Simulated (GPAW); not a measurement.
Records of electronic-structure calculations.

```
How GaN absorbs and reflects light
1.0
     3.18000    0.00000    0.00000
    -1.59000    2.75396    0.00000
     0.00000    0.00000    5.16600
Ga N
2 2
Direct
  0.66667 0.33333 0.50000
  0.33333 0.66667 0.00000
  0.66667 0.33333 0.87500
  0.33333 0.66667 0.37500
# method: DFT, LDA, plane-wave PAW (GPAW data sets), scalar-relativistic, RPA, optical limit (and 1 further level or step)
# program: GPAW 26.7.0
# settings of one run: response mesh 12×12×6, line width 0.15 eV, local field cutoff 50 eV, cutoff 500 eV, RPA kernel
# cost: 2 runs, 1.9 min in all on 1 thread of Arm Neoverse V2, shared host (the runs of this entry)
# notes: The database entry behind the starting cell differs from later determinations by our own check (about 0.3 % short, ideal inner coordinate). Excitons and phonon-assisted transitions are missing; LDA gaps are as a rule too small, which pulls the onset down and ε∞ up. Distinct maxima of Im ε, read by a parabola through the highest points, lie at 5.82 eV (6.6), 6.36 eV (7.9), 7.15 eV (6.9) and 7.82 eV (6.9) for E ∥ x.
# electronic dielectric constant ε∞, mean over x, y and z (by symmetry where fewer were run) (RPA): 5.70
# main peak of Im epsilon, first axis: 6.36 eV
```

```
Optical response of SrO
1.0
     0.00000    2.56630    2.56630
     2.56630    0.00000    2.56630
     2.56630    2.56630    0.00000
Sr O
1 1
Direct
  0.50000 0.50000 0.50000
  0.00000 0.00000 0.00000
# method: DFT, PBE, plane-wave PAW (GPAW data sets), scalar-relativistic, RPA, optical limit (and 2 further levels or steps)
# program: GPAW 26.7.0
# settings of one run: response mesh 12×12×12, line width 0.15 eV, local field cutoff 50 eV, cutoff 500 eV, RPA kernel
# cost: 3 runs, 56 s in all on 1 thread of Arm Neoverse V2, shared host (the runs of this entry)
# notes: The database entry behind the starting cell differs from later determinations by our own check (about 0.5 % short). In this version of GPAW the matrix elements of the optical limit are incomplete, which can lower ε − 1 by up to a tenth where first-row anions or d states rule, and shift it by more in d metals. Excitons and phonon-assisted transitions are missing; PBE gaps are as a rule too small, which pulls the onset down and ε∞ up. Distinct maxima of Im ε, read by a parabola through the highest points, lie at 6.00 eV (2.6), 7.60 eV (3.6), 8.02 eV (3.6) and 9.38 eV (4.9).
# electronic dielectric constant ε∞, mean over x, y and z (by symmetry where fewer were run) (RPA): 3.58
# main peak of Im epsilon, first axis: 9.38 eV
```

[Machine, clock and banner lines and Python warnings are left out of the logs.]

[Logs are printed without paths, hosts, clocks, repeated set-up lines and the standing remarks that a program may print on its own settings, such as how far it seeks lower states.]

[Hosts, paths, dates, database ids (printed as entryN), source tags and the programs' standing remarks are cut or masked in the printed files.]
